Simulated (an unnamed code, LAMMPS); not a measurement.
# Liquid CsBr at 1100 K (100 atoms): atom by atom

100 atoms (50 Cs, 50 Br) placed at random at 3.16 g/cm³, melted at 1800 K for 10 ps at fixed volume with the Lennard-Jones and Coulomb ion parameters for SPC/E (Joung and Cheatham, J. Phys. Chem. B 112, 9020 (2008)), full charges. Snapshot at the end of a hold of 20 ps at 1100 K and fixed volume.

Calculated values (unnamed code, Kohn-Sham DFT, PBE, PAW (set soft_2), plane waves; cutoff 420 eV, Γ point, fermi-dirac smearing of 0.05 eV; density 3.16 g/cm³) for the geometry as built.

Cell vectors (Å):

```
17.749 0.000 0.000
0.000 17.749 0.000
0.000 0.000 17.749
```

Positions in Å, forces in eV/Å, q the Löwdin charge in e:

```tsv
atom	x	y	z	q	fx	fy	fz
Cs1	14.970	7.763	3.862	0.80	0.678	1.088	0.054
Cs2	0.167	13.254	13.158	0.80	-0.211	0.270	0.098
Cs3	11.552	14.790	3.844	0.81	0.453	0.203	-0.526
Cs4	11.671	16.844	9.041	0.81	-0.899	0.241	0.448
Cs5	8.438	0.759	11.971	0.78	0.922	-0.819	0.093
Cs6	5.710	15.810	12.825	0.80	0.024	-0.445	-0.436
Cs7	7.122	4.278	14.185	0.80	0.364	-0.261	0.415
Cs8	1.788	16.681	3.743	0.78	-0.486	0.328	-0.136
Cs9	1.096	8.393	9.582	0.79	0.611	0.630	-0.209
Cs10	10.648	3.177	6.963	0.77	0.488	-0.282	0.600
Cs11	11.368	6.134	16.054	0.78	-0.072	-0.118	-1.030
Cs12	8.526	6.302	10.814	0.81	0.359	-0.192	-0.304
Cs13	5.404	3.951	3.927	0.81	-0.541	-0.047	-0.121
Cs14	0.776	3.312	2.560	0.78	-0.010	0.312	0.394
Cs15	2.463	8.692	16.767	0.80	0.330	0.076	-0.309
Cs16	14.868	2.325	13.306	0.82	-0.604	0.581	-0.129
Cs17	2.081	7.913	4.074	0.76	-0.585	0.813	-0.251
Cs18	10.137	4.061	1.983	0.76	0.460	-0.117	-0.368
Cs19	6.234	15.270	6.798	0.79	0.328	-0.406	0.302
Cs20	1.109	12.376	0.627	0.82	0.159	0.265	0.149
Cs21	13.311	14.952	14.996	0.80	-0.559	0.012	-0.364
Cs22	8.861	1.129	17.144	0.80	-0.267	-0.555	0.448
Cs23	14.153	5.909	9.559	0.80	-0.303	0.185	-0.071
Cs24	14.682	5.056	16.794	0.79	0.026	0.567	-0.551
Cs25	14.280	12.073	10.333	0.79	0.974	0.052	-1.312
Cs26	16.702	17.663	17.162	0.79	0.045	-0.240	-0.040
Cs27	6.299	6.935	1.316	0.78	-0.150	0.453	-0.130
Cs28	6.043	9.227	13.680	0.79	-0.124	0.132	-0.227
Cs29	10.297	9.927	1.496	0.81	0.169	1.372	0.490
Cs30	15.466	9.152	14.108	0.78	0.792	-0.397	-0.197
Cs31	0.935	5.749	13.261	0.80	0.274	0.015	-0.530
Cs32	6.583	12.556	3.352	0.80	-0.085	-0.027	-0.184
Cs33	8.145	14.686	16.078	0.80	0.707	0.320	-0.099
Cs34	2.072	17.034	7.579	0.80	-0.618	-0.592	0.365
Cs35	11.637	11.399	7.474	0.81	-0.594	-1.265	-0.542
Cs36	5.793	8.431	6.451	0.81	-0.161	0.102	0.525
Cs37	8.641	12.490	11.161	0.79	-0.664	0.293	-0.090
Cs38	14.450	2.253	4.672	0.79	-0.294	0.280	-0.388
Cs39	8.007	0.466	4.378	0.79	-0.625	-0.311	0.140
Cs40	10.818	7.499	4.205	0.78	-0.605	0.340	0.375
Cs41	2.171	12.579	9.679	0.80	1.022	-0.566	0.314
Cs42	17.224	11.330	5.769	0.79	0.040	0.190	0.042
Cs43	2.369	4.342	16.535	0.79	0.823	-0.088	0.344
Cs44	4.231	15.992	17.297	0.80	-0.044	0.259	0.052
Cs45	11.383	10.149	13.998	0.81	0.227	-0.048	1.263
Cs46	14.327	12.496	1.717	0.79	0.712	-0.254	0.563
Cs47	0.424	3.584	7.511	0.77	-0.112	0.373	-0.184
Cs48	0.724	0.790	12.458	0.80	0.398	-0.328	-0.086
Cs49	15.536	16.256	7.329	0.78	-0.003	-0.081	0.114
Cs50	4.987	2.483	8.411	0.79	0.885	0.285	-0.635
Br51	2.877	6.046	1.448	-0.69	0.239	-0.169	0.331
Br52	4.767	6.302	14.837	-0.70	-0.606	0.258	0.177
Br53	1.983	0.784	0.720	-0.70	0.405	-0.209	-0.086
Br54	3.490	14.351	2.749	-0.72	0.634	-0.845	-0.556
Br55	15.565	14.215	17.103	-0.72	0.965	0.186	-0.045
Br56	1.515	10.074	12.693	-0.72	0.012	0.010	0.131
Br57	7.020	12.415	14.314	-0.72	-0.395	-0.419	-0.335
Br58	17.470	5.712	10.160	-0.71	-0.368	-0.991	0.116
Br59	14.481	12.064	13.304	-0.70	0.047	0.644	1.247
Br60	15.869	17.070	13.893	-0.71	-0.185	-0.495	-0.117
Br61	2.620	10.432	7.213	-0.72	0.227	-0.130	-0.423
Br62	7.709	0.225	8.522	-0.70	0.142	-0.110	-0.285
Br63	13.749	8.243	16.580	-0.71	-0.308	0.606	0.716
Br64	15.879	2.839	0.675	-0.71	0.096	-0.727	0.846
Br65	10.115	15.272	13.058	-0.72	-0.097	0.083	0.031
Br66	12.655	10.537	3.856	-0.70	-0.078	-0.021	0.607
Br67	16.631	14.629	4.796	-0.72	0.124	-0.207	-0.523
Br68	17.687	6.985	15.988	-0.69	-0.591	-0.115	0.370
Br69	6.951	3.729	0.583	-0.70	-0.171	-0.228	0.042
Br70	17.468	0.972	5.254	-0.70	0.089	0.193	0.327
Br71	5.367	14.221	9.770	-0.71	-0.159	-0.133	0.190
Br72	3.213	5.989	6.223	-0.70	0.782	-0.861	0.653
Br73	6.902	9.085	10.276	-0.73	-0.177	0.235	-0.234
Br74	6.695	3.082	11.102	-0.71	-0.515	1.128	-0.067
Br75	2.278	1.783	9.643	-0.71	-0.638	-0.106	0.588
Br76	13.049	5.489	3.443	-0.70	-0.171	-1.590	-0.450
Br77	6.393	0.370	15.064	-0.71	-0.064	0.125	0.105
Br78	17.063	10.429	2.463	-0.70	-0.048	-0.349	0.064
Br79	15.961	9.403	8.307	-0.71	-0.482	0.068	0.053
Br80	9.070	14.018	5.534	-0.71	-0.398	-0.318	0.328
Br81	7.785	9.094	3.836	-0.71	-0.235	0.215	-0.071
Br82	11.124	6.613	7.363	-0.72	0.060	0.015	0.520
Br83	3.572	9.909	1.765	-0.72	0.512	0.515	0.134
Br84	10.989	1.020	3.726	-0.71	0.834	-0.071	-0.096
Br85	11.469	12.645	0.514	-0.72	-0.603	0.971	-0.736
Br86	11.464	11.011	11.121	-0.71	-0.276	-0.277	-1.121
Br87	0.192	2.864	15.015	-0.69	-0.896	-0.447	-0.587
Br88	9.151	7.761	13.880	-0.70	-0.280	-0.440	0.020
Br89	2.542	15.791	13.738	-0.72	-0.175	-0.100	0.263
Br90	8.062	15.712	1.347	-0.72	-0.196	0.263	0.634
Br91	4.534	17.684	5.692	-0.70	0.106	0.924	-0.639
Br92	14.047	6.271	13.127	-0.71	-0.077	-0.448	-0.143
Br93	9.597	7.291	0.532	-0.70	-0.884	-1.448	0.019
Br94	12.788	14.080	8.167	-0.71	0.627	0.475	-0.339
Br95	8.539	4.139	4.814	-0.69	-0.674	0.272	-0.021
Br96	17.541	14.474	9.357	-0.71	-0.550	0.524	0.173
Br97	11.308	2.848	16.220	-0.72	0.581	0.040	-0.220
Br98	13.782	1.207	7.886	-0.71	0.347	0.709	-0.285
Br99	17.318	5.762	4.963	-0.71	-0.088	-0.384	0.036
Br100	11.203	2.055	10.314	-0.73	-0.100	0.581	0.520
```

The force components of 0.47 eV/Å r.m.s. hold both thermal displacement and the mismatch between the potential that made the cell and DFT. The network of bonds at the start is that of the classical potential that made the cell, and needn't be the one that DFT or experiment would give. Only the Γ point is sampled, in a cell whose shortest periodic width is 18 Å. The Löwdin charges lack the electrons that the projection spills, 0.043 e an atom on average.

The r.m.s. force component is 0.474 eV/Å; the longest force, 1.70 eV/Å, acts on Br93.

Measured cost: 59 s on 8 threads of Arm Neoverse V2, shared host (unnamed code, SCF and DOS, PBE, CsBr, 100 atoms, k-mesh 1×1×1, cutoff 420 eV).

[Logs are printed without paths, hosts, clocks, repeated set-up lines and the standing remarks that a program may print on its own settings, such as how far it seeks lower states.]

[Hosts, paths, dates, database ids (printed as entryN), source tags and the programs' standing remarks are cut or masked in the printed files.]
